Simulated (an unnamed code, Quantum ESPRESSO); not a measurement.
# Bands by layer and vacuum level of the (100) face of zinc-blende InAs (slab In7As8), part 5 of 6

How far below the vacuum do the levels of the (100) face of zinc-blende InAs (slab In7As8) lie, and where along the normal do they sit?

The unnamed code and Quantum ESPRESSO 7.5; DFT, PBEsol, plane-wave PAW, default files, scalar-relativistic (the session's first sound run).

So far, work function, upper face (eV): step 3 (relaxation, PBEsol) 5.82; step 4 (layer-resolved bands, DOS and potential, PBEsol) 5.81; step 8 (Quantum ESPRESSO: planar potential) 5.81.

## Step 9: Projected DOS and spectra

Level of this step: DFT, PBEsol, plane waves, ultrasoft GBRV pseudopotentials, scalar-relativistic (Quantum ESPRESSO).

projwfc.x splits the states by atom and shell, which the spectra need, since each shell has its own cross section.

File projwfc.in:

```
&projwfc
  prefix = 'pes'
  outdir = './tmp'
  filpdos = 'pes'
  ngauss = 0
  degauss = 0.01102
  DeltaE = 0.05
  Emin = -27.86
  Emax = 14.14
/
```

Run with:

```bash
$ OMP_NUM_THREADS=1 mpirun -n 8 projwfc.x -in projwfc.in > projwfc.out
```

Output:

```text
[banner, memory and clock lines left out]
Program PROJWFC v.7.5 starts

          URL

     ./tmp/pes.save/

     IMPORTANT: XC functional enforced from input :
     Exchange-correlation= PBESOL
                           (   1   4  10   8   0   0   0)
     Any further DFT definition will be discarded
     Please, verify this is what you really want

     negative rho (up, down):  2.576E-04 0.000E+00

     Gaussian broadening (read from input): ngauss,degauss=   0    0.011020

     Calling projwave ....
     one sub-group per band group will be used

     linear algebra parallelized on   4 procs

  Problem Sizes
  natomwfc =           95
  nx       =           48
  nbnd     =           89
  nkstot   =           28
  npwx     =         2262
  nkb      =          270

     Atomic states used for projection
     (read from pseudopotential files):

     state #   1: atom   1 (As ), wfc  1 (l=0 m= 1)
     state #   2: atom   1 (As ), wfc  2 (l=1 m= 1)
     state #   3: atom   1 (As ), wfc  2 (l=1 m= 2)
     state #   4: atom   1 (As ), wfc  2 (l=1 m= 3)
     state #   5: atom   2 (In ), wfc  1 (l=2 m= 1)
     state #   6: atom   2 (In ), wfc  1 (l=2 m= 2)
     state #   7: atom   2 (In ), wfc  1 (l=2 m= 3)
     state #   8: atom   2 (In ), wfc  1 (l=2 m= 4)
     state #   9: atom   2 (In ), wfc  1 (l=2 m= 5)
     state #  10: atom   2 (In ), wfc  2 (l=0 m= 1)
     state #  11: atom   2 (In ), wfc  3 (l=1 m= 1)
     state #  12: atom   2 (In ), wfc  3 (l=1 m= 2)
     state #  13: atom   2 (In ), wfc  3 (l=1 m= 3)
     state #  14: atom   3 (As ), wfc  1 (l=0 m= 1)
     state #  15: atom   3 (As ), wfc  2 (l=1 m= 1)
     state #  16: atom   3 (As ), wfc  2 (l=1 m= 2)
     state #  17: atom   3 (As ), wfc  2 (l=1 m= 3)
     state #  18: atom   4 (In ), wfc  1 (l=2 m= 1)
     state #  19: atom   4 (In ), wfc  1 (l=2 m= 2)
     state #  20: atom   4 (In ), wfc  1 (l=2 m= 3)
     state #  21: atom   4 (In ), wfc  1 (l=2 m= 4)
     state #  22: atom   4 (In ), wfc  1 (l=2 m= 5)
     state #  23: atom   4 (In ), wfc  2 (l=0 m= 1)
     state #  24: atom   4 (In ), wfc  3 (l=1 m= 1)
[...]
state #  27: atom   5 (As ), wfc  1 (l=0 m= 1)
     state #  28: atom   5 (As ), wfc  2 (l=1 m= 1)
     state #  29: atom   5 (As ), wfc  2 (l=1 m= 2)
     state #  30: atom   5 (As ), wfc  2 (l=1 m= 3)
[...]
state #  40: atom   7 (As ), wfc  1 (l=0 m= 1)
     state #  41: atom   7 (As ), wfc  2 (l=1 m= 1)
     state #  42: atom   7 (As ), wfc  2 (l=1 m= 2)
     state #  43: atom   7 (As ), wfc  2 (l=1 m= 3)
[...]
state #  79: atom  13 (As ), wfc  1 (l=0 m= 1)
     state #  80: atom  13 (As ), wfc  2 (l=1 m= 1)
     state #  81: atom  13 (As ), wfc  2 (l=1 m= 2)
     state #  82: atom  13 (As ), wfc  2 (l=1 m= 3)
[...]
state #  84: atom  14 (In ), wfc  1 (l=2 m= 2)
     state #  85: atom  14 (In ), wfc  1 (l=2 m= 3)
     state #  86: atom  14 (In ), wfc  1 (l=2 m= 4)
     state #  87: atom  14 (In ), wfc  1 (l=2 m= 5)
     state #  88: atom  14 (In ), wfc  2 (l=0 m= 1)
     state #  89: atom  14 (In ), wfc  3 (l=1 m= 1)
     state #  90: atom  14 (In ), wfc  3 (l=1 m= 2)
     state #  91: atom  14 (In ), wfc  3 (l=1 m= 3)
     state #  92: atom  15 (As ), wfc  1 (l=0 m= 1)
     state #  93: atom  15 (As ), wfc  2 (l=1 m= 1)
     state #  94: atom  15 (As ), wfc  2 (l=1 m= 2)
     state #  95: atom  15 (As ), wfc  2 (l=1 m= 3)

 k =   0.0000000000  0.0000000000  0.0000000000
==== e(   1) =   -12.35730 eV ====
     psi = 0.657*[#  47]+0.138*[#  34]+0.138*[#  60]+0.025*[#  40]+0.025*[#  53]
          +0.003*[#  50]+0.002*[#  21]+0.002*[#  27]+0.002*[#  66]+0.002*[#  73]

    |psi|^2 = 0.999
==== e(   2) =   -12.26253 eV ====
     psi = 0.450*[#  34]+0.450*[#  60]+0.023*[#  21]+0.023*[#  73]+0.011*[#  27]
          +0.011*[#  66]+0.010*[#  40]+0.010*[#  53]+0.001*[#  41]+0.001*[#  54]
          +0.001*[#  37]+0.001*[#  44]+0.001*[#  49]+0.001*[#  63]
    |psi|^2 = 0.999
==== e(   3) =   -12.21481 eV ====
     psi = 0.305*[#  34]+0.305*[#  60]+0.286*[#  47]+0.033*[#  21]+0.033*[#  73]
          +0.010*[#  27]+0.010*[#  66]+0.005*[#  41]+0.005*[#  54]+0.001*[#  31]
          +0.001*[#  57]
    |psi|^2 = 1.000
==== e(   4) =   -12.18388 eV ====
     psi = 0.419*[#  45]+0.419*[#  46]+0.040*[#  32]+0.040*[#  59]+0.033*[#  33]
          +0.033*[#  58]+0.005*[#  43]+0.005*[#  55]+0.002*[#  42]+0.002*[#  56]

    |psi|^2 = 1.000
==== e(   5) =   -12.18388 eV ====
     psi = 0.419*[#  45]+0.419*[#  46]+0.040*[#  32]+0.040*[#  59]+0.033*[#  33]
          +0.033*[#  58]+0.005*[#  43]+0.005*[#  55]+0.002*[#  42]+0.002*[#  56]

    |psi|^2 = 1.000
==== e(   6) =   -12.11425 eV ====
     psi = 0.344*[#  32]+0.344*[#  59]+0.137*[#  33]+0.137*[#  58]+0.006*[#  45]
          +0.006*[#  46]+0.004*[#  19]+0.004*[#  72]+0.003*[#  42]+0.003*[#  56]
          +0.002*[#  20]+0.002*[#  71]+0.001*[#  30]+0.001*[#  68]
    |psi|^2 = 1.000
==== e(   7) =   -12.11424 eV ====
     psi = 0.344*[#  32]+0.344*[#  59]+0.138*[#  33]+0.138*[#  58]+0.006*[#  45]
          +0.006*[#  46]+0.004*[#  19]+0.004*[#  72]+0.003*[#  42]+0.003*[#  56]
          +0.002*[#  20]+0.002*[#  71]+0.001*[#  30]+0.001*[#  68]
    |psi|^2 = 1.000
==== e(   8) =   -12.10554 eV ====
     psi = 0.942*[#  44]+0.024*[#  31]+0.024*[#  57]+0.003*[#  41]+0.003*[#  54]
          +0.001*[#  21]+0.001*[#  73]
    |psi|^2 = 0.999
==== e(   9) =   -12.09964 eV ====
     psi = 0.317*[#  33]+0.317*[#  58]+0.104*[#  32]+0.104*[#  59]+0.069*[#  45]
          +0.069*[#  46]+0.005*[#  20]+0.005*[#  71]+0.003*[#  30]+0.003*[#  68]
          +0.002*[#  19]+0.002*[#  72]
    |psi|^2 = 0.999
==== e(  10) =   -12.09963 eV ====
     psi = 0.317*[#  33]+0.317*[#  58]+0.103*[#  32]+0.103*[#  59]+0.069*[#  45]
          +0.069*[#  46]+0.005*[#  20]+0.005*[#  71]+0.003*[#  30]+0.003*[#  68]
          +0.001*[#  19]+0.001*[#  72]
    |psi|^2 = 0.999
==== e(  11) =   -12.07548 eV ====
     psi = 0.441*[#  21]+0.441*[#  73]+0.025*[#  34]+0.025*[#  60]+0.010*[#  14]
          +0.010*[#  79]+0.008*[#  31]+0.008*[#  57]+0.004*[#  27]+0.004*[#  66]
          +0.004*[#   8]+0.004*[#  86]+0.003*[#  28]+0.003*[#  67]+0.001*[#  15]
          +0.001*[#  80]
    |psi|^2 = 1.000
==== e(  12) =   -12.07299 eV ====
     psi = 0.433*[#  21]+0.433*[#  73]+0.035*[#  34]+0.035*[#  60]+0.010*[#  14]
          +0.010*[#  79]+0.009*[#  47]+0.004*[#   8]+0.004*[#  86]+0.004*[#  27]
          +0.004*[#  66]+0.003*[#  31]+0.003*[#  57]+0.003*[#  28]+0.003*[#  67]
          +0.001*[#  15]+0.001*[#  80]
    |psi|^2 = 1.000
==== e(  13) =   -12.07092 eV ====
     psi = 0.977*[#  48]+0.011*[#  35]+0.011*[#  61]
    |psi|^2 = 0.999
==== e(  14) =   -12.04273 eV ====
[...]
+0.003*[#   2]+0.003*[#  23]+0.003*[#  75]+0.003*[#  93]
[...]
+0.001*[#   2]+0.001*[#  93]
[...]
+0.001*[#  54]
[...]
+0.002*[#  34]+0.002*[#  60]+0.001*[#  47]
[...]
+0.001*[#  44]+0.001*[#  31]+0.001*[#  57]
[...]
+0.002*[#  47]
[...]
+0.003*[#  34]+0.003*[#  60]+0.002*[#  24]+0.002*[#  76]
[...]
+0.002*[#  34]+0.002*[#  60]+0.002*[#  21]+0.002*[#  73]
[...]
+0.005*[#  94]+0.002*[#   3]+0.002*[#  95]
[...]
+0.005*[#  94]+0.002*[#   3]+0.002*[#  95]
[...]
+0.002*[#  80]+0.002*[#  34]+0.002*[#  60]
[...]
+0.007*[#  95]
[...]
+0.002*[#  76]+0.002*[#  86]+0.001*[#  11]+0.001*[#  89]
[...]
+0.001*[#  19]+0.001*[#  72]
[...]
+0.001*[#  19]+0.001*[#  72]
[...]
+0.001*[#  19]+0.001*[#  45]+0.001*[#  46]+0.001*[#  72]
[...]
+0.001*[#  19]+0.001*[#  45]+0.001*[#  46]+0.001*[#  72]
[...]
+0.001*[#  12]+0.001*[#  91]+0.001*[#  33]+0.001*[#  58]
[...]
+0.001*[#  12]+0.001*[#  91]+0.001*[#  33]+0.001*[#  58]
[...]
+0.003*[#  63]+0.003*[#  79]+0.002*[#   8]+0.002*[#  86]
[...]
+0.002*[#  80]+0.002*[#  75]+0.002*[#  93]
[...]
+0.002*[#  50]+0.002*[#  89]
[...]
+0.003*[#  62]+0.002*[#  23]+0.002*[#  75]
[...]
+0.003*[#  95]+0.001*[#  16]+0.001*[#  82]
[...]
+0.003*[#  95]+0.001*[#  16]+0.001*[#  82]
[...]
psi = 0.001*[#  24]+0.001*[#  76]+0.001*[#  23]+0.001*[#  75]
[...]
k =   0.0000000000  0.0833333333  0.0000000000
[...]
+0.001*[#  31]+0.001*[#  57]
[...]
+0.002*[#  56]+0.001*[#  27]+0.001*[#  66]
[...]
+0.001*[#  19]+0.001*[#  72]
[...]
+0.002*[#  33]+0.002*[#  58]
[...]
+0.001*[#  58]+0.001*[#  18]+0.001*[#  70]
[...]
+0.002*[#  33]+0.002*[#  58]
[...]
psi = 0.496*[#  35]+0.496*[#  61]+0.002*[#  19]+0.002*[#  72]
[...]
psi = 0.488*[#  35]+0.488*[#  61]+0.019*[#  48]
[...]
+0.001*[#   6]+0.001*[#  85]
[...]
+0.001*[#  57]+0.001*[#  15]+0.001*[#  80]
[...]
psi = 0.499*[#  22]+0.499*[#  74]
[...]
psi = 0.499*[#  22]+0.499*[#  74]
[...]
+0.002*[#  93]+0.001*[#  20]+0.001*[#  71]
[...]
psi = 0.493*[#   7]+0.493*[#  84]+0.005*[#   4]+0.005*[#  94]
[...]
psi = 0.500*[#   9]+0.500*[#  87]
[...]
psi = 0.500*[#   9]+0.500*[#  87]
[...]
+0.001*[#  15]+0.001*[#  80]
[...]
+0.001*[#   2]+0.001*[#  93]
[...]
k =   0.0000000000  0.1666666667  0.0000000000
[...]
psi = 0.498*[#  22]+0.498*[#  74]
[...]
psi = 0.498*[#  22]+0.498*[#  74]
[...]
psi = 0.493*[#   6]+0.493*[#  85]+0.005*[#  16]+0.005*[#  82]
[...]
psi = 0.493*[#   7]+0.493*[#  84]+0.005*[#   4]+0.005*[#  94]
[...]
+0.001*[#  93]
[...]
+0.013*[#  84]
[...]
psi = 0.499*[#   9]+0.499*[#  87]
[...]
psi = 0.499*[#   9]+0.499*[#  87]
[...]
+0.001*[#  93]
[...]
[... cut ...]
*[#  79]
[...]
+0.001*[#  15]+0.001*[#  80]
[...]
+0.001*[#  95]
[...]
+0.001*[#  95]
[...]
+0.002*[#  84]+0.001*[#  16]+0.001*[#  82]
[...]
+0.002*[#  84]+0.001*[#  16]+0.001*[#  82]
[...]
+0.001*[#  68]
[...]
+0.001*[#  71]+0.001*[#  85]
[...]
+0.001*[#  81]
[...]
+0.003*[#  11]+0.003*[#  89]+0.001*[#   4]+0.001*[#  94]
[...]
+0.002*[#  17]+0.002*[#  81]+0.001*[#  28]+0.001*[#  67]
[...]
+0.002*[#  27]+0.002*[#  66]+0.001*[#  25]+0.001*[#  78]
[...]
+0.005*[#  65]+0.001*[#  27]+0.001*[#  66]
[...]
+0.001*[#  25]+0.001*[#  78]
[...]
+0.001*[#  67]+0.002*[#  91]+0.001*[#  25]+0.001*[#  78]
[...]
+0.002*[#  26]+0.002*[#  77]
[...]
+0.002*[#  26]+0.002*[#  77]
[...]
+0.001*[#  11]+0.001*[#  89]
[...]
+0.001*[#  62]+0.001*[#  90]
[...]
+0.002*[#  88]+0.002*[#  93]+0.001*[#  43]+0.001*[#  55]
[...]
+0.002*[#  78]+0.001*[#  39]+0.001*[#  64]
[...]
+0.002*[#  56]+0.001*[#  10]+0.001*[#  88]
[...]
+0.002*[#  56]
[...]
+0.002*[#  69]+0.001*[#  34]+0.001*[#  60]+0.001*[#  48]
[...]
+0.004*[#  55]+0.004*[#  65]+0.003*[#  41]+0.003*[#  54]
[...]
+0.001*[#  37]+0.001*[#  63]+0.001*[#  43]+0.001*[#  55]
    |psi|^2 = 0.998
==== e(  61) =     0.09252 eV ====
     psi = 0.087*[#  15]+0.087*[#  80]+0.051*[#  28]+0.051*[#  67]+0.048*[#  24]
[...]
|psi|^2 = 0.998
==== e(  62) =     0.25711 eV ====
     psi = 0.133*[#   4]+0.133*[#  94]+0.116*[#  11]+0.116*[#  89]+0.097*[#  16]
[...]
+0.001*[#  25]+0.001*[#  78]
    |psi|^2 = 0.997
==== e(  63) =     0.28277 eV ====
     psi = 0.121*[#   4]+0.121*[#  94]+0.106*[#  11]+0.106*[#  89]+0.089*[#  16]
[...]
|psi|^2 = 0.997
==== e(  64) =     1.48797 eV ====
     psi = 0.322*[#   2]+0.322*[#  93]+0.114*[#  13]+0.114*[#  90]+0.025*[#   1]
[...]
|psi|^2 = 0.993
==== e(  65) =     1.49097 eV ====
     psi = 0.323*[#   2]+0.323*[#  93]+0.114*[#  13]+0.114*[#  90]+0.025*[#   1]
[...]
+0.002*[#  67]+0.001*[#  24]+0.001*[#  76]
    |psi|^2 = 0.993
==== e(  66) =     1.68358 eV ====
     psi = 0.462*[#   3]+0.462*[#  95]+0.007*[#  26]+0.007*[#  77]+0.007*[#  15]
[...]
+0.001*[#  79]+0.001*[#   9]+0.001*[#  87]
    |psi|^2 = 0.990
==== e(  67) =     1.68522 eV ====
     psi = 0.462*[#   3]+0.462*[#  95]+0.007*[#  15]+0.007*[#  80]+0.007*[#  26]
[...]
+0.003*[#  29]+0.003*[#  69]+0.003*[#   2]+0.003*[#  93]+0.001*[#  14]
          +0.001*[#  79]+0.001*[#   9]+0.001*[#  87]
    |psi|^2 = 0.990
==== e(  68) =     4.02264 eV ====
     psi = 0.083*[#  51]+0.083*[#  52]+0.070*[#  38]+0.070*[#  65]+0.068*[#  39]
          +0.068*[#  64]+0.042*[#  25]+0.042*[#  78]+0.036*[#  40]+0.036*[#  53]
          +0.025*[#  26]+0.025*[#  77]+0.025*[#  27]+0.025*[#  66]+0.015*[#  12]
          +0.015*[#  91]+0.010*[#  49]+0.010*[#  36]+0.010*[#  62]+0.009*[#  14]
          +0.009*[#  79]+0.007*[#   2]+0.007*[#  30]+0.007*[#  68]+0.007*[#  93]
          +0.006*[#  43]+0.006*[#  55]+0.005*[#  15]+0.005*[#  80]+0.004*[#  28]
          +0.004*[#  42]+0.004*[#  56]+0.004*[#  67]+0.003*[#  23]+0.003*[#  75]
          +0.002*[#  10]+0.002*[#  13]+0.002*[#  88]+0.002*[#  17]+0.002*[#  81]
          +
```

This step gave:

- share of occupied states in no projected shell: 0.0015 of the occupied states in the window
- DOS at the Fermi level: 6.697 states/eV/cell

The DOS has structure finer than the step of the table below, so its rows give means over 1 eV, whole bins alone (the curve runs from -14.9 to 5.07 eV). Peaks (eV: height): total -14.2: 112, -13.6: 57.8; As 4p -5.5: 5.28, -1.9: 8.07, -0.4: 9.80, 4.4: 3.16; As 4s -14.4: 1.23, -10.0: 8.65, -9.4: 5.32, 2.4: 1.06; In 5p -10.0: 2.10, -2.0: 4.03, 2.5: 3.43, 4.4: 6.12; In 5s -10.3: 0.959, -5.5: 4.86, 2.4: 2.90.

Table of DOS by E, zero at the Fermi level; means over each step; values in states/eV/cell:

```tsv
E (eV)	total	As 4p	As 4s	In 5p	In 5s	In 4d
-14	64.6	0.326	0.596	0.0710	0.0183	63.6
-13	2.71	0.00939	0.00440	5.9e-4	1.6e-4	2.69
-12	0.288	0.00625	0.189	0.0122	0.0766	0.00438
-11	3.55	0.126	2.29	0.375	0.623	0.133
-10	8.90	0.170	6.16	1.41	0.660	0.487
-9	3.26	0.0362	2.58	0.430	0.0972	0.122
-8	0	0	0	0	0	0
-7	0	0	0	0	0	0
-6	2.70	1.28	0.0598	0.139	1.20	0.00777
-5	7.00	3.27	0.368	0.462	2.83	0.0319
-4	2.77	1.28	0.314	0.220	0.919	0.0227
-3	5.89	3.42	0.204	1.78	0.437	0.0377
-2	11.5	7.32	0.161	3.63	0.332	0.0735
-1	9.97	7.06	0.114	2.53	0.155	0.0798
0	6.87	5.73	0.105	0.866	0.0754	0.0492
1	1.67	1.33	0.0606	0.109	0.141	0.00647
2	5.86	1.47	0.615	1.81	1.46	0.0169
3	8.91	2.55	0.642	2.57	2.15	0.0224
4	9.06	2.38	0.291	3.88	1.08	0.0197
```

Simulated valence spectra by photon energy, shown to 13 eV, since a deeper line would dwarf them at some energies; the 100 % can be that line's tail at the edge; this run's widths, added to any smearing of the DOS itself: Gaussian 0.45 eV, Lorentzian 0.05 eV plus 0.08 an eV of depth. Table of intensity by binding energy, zero at the Fermi level; values in % of the maximum within 13 eV:

```tsv
binding energy (eV)	21.2 eV	150 eV	1486.7 eV	5950 eV	9251.7 eV
-1.0	1.38	1.17	0.856	1.31	1.66
-0.5	3.52	2.12	1.25	2.10	2.69
0.0	48.7	21.6	8.40	16.3	21.3
0.5	97.5	42.0	16.6	33.4	44.0
1.0	73.7	28.8	14.2	29.6	39.4
1.5	80.2	30.5	16.0	34.6	46.6
2.0	76.9	29.6	15.9	35.3	48.3
2.5	57.5	22.7	12.8	29.2	40.7
3.0	35.8	15.4	9.13	21.6	31.0
3.5	17.1	10.4	5.86	14.8	22.6
4.0	16.1	12.0	6.34	17.3	27.3
4.5	22.6	16.9	8.59	24.6	39.6
5.0	28.2	19.8	10.7	31.5	51.3
5.5	26.0	17.1	10.4	30.9	50.4
6.0	10.6	8.39	5.73	14.7	23.2
6.5	3.34	4.85	3.68	7.18	10.5
7.0	1.74	4.66	3.65	6.34	8.83
7.5	1.22	5.48	4.18	7.25	10.1
8.0	1.09	7.52	5.27	9.83	14.1
8.5	1.35	13.0	7.72	16.8	25.3
9.0	2.37	26.5	13.3	34.3	54.0
9.5	3.60	37.3	19.5	53.2	84.7
10.0	4.28	38.4	23.4	62.8	99.7
10.5	3.59	33.3	22.9	55.8	86.7
11.0	2.17	27.4	21.6	42.7	62.5
11.5	-	26.4	23.8	35.6	46.5
12.0	-	32.9	32.4	38.0	43.0
12.5	-	53.4	53.7	56.0	57.7
```

Spectra as before, but with a recipe of its own (widths, and in some runs the light), which changes peak heights and what is resolved: Gaussian 0.45 eV, Lorentzian 0.05 eV plus 0.08 times the binding energy, unpolarised light, analyser at 45°, emission 0° from the normal, Fermi edge at 300 K; some photon energies differ too.

(Part 5 of 6 ends here.)

[Logs are printed without paths, hosts, clocks, repeated set-up lines and the standing remarks that a program may print on its own settings, such as how far it seeks lower states.]

[Hosts, paths, dates, database ids (printed as entryN), source tags and the programs' standing remarks are cut or masked in the printed files.]

[Maps of the electrostatic potential energy from the unnamed code leave out the sawtooth potential of an applied field or a dipole correction, so their vacuum need not be flat; work functions include it.]
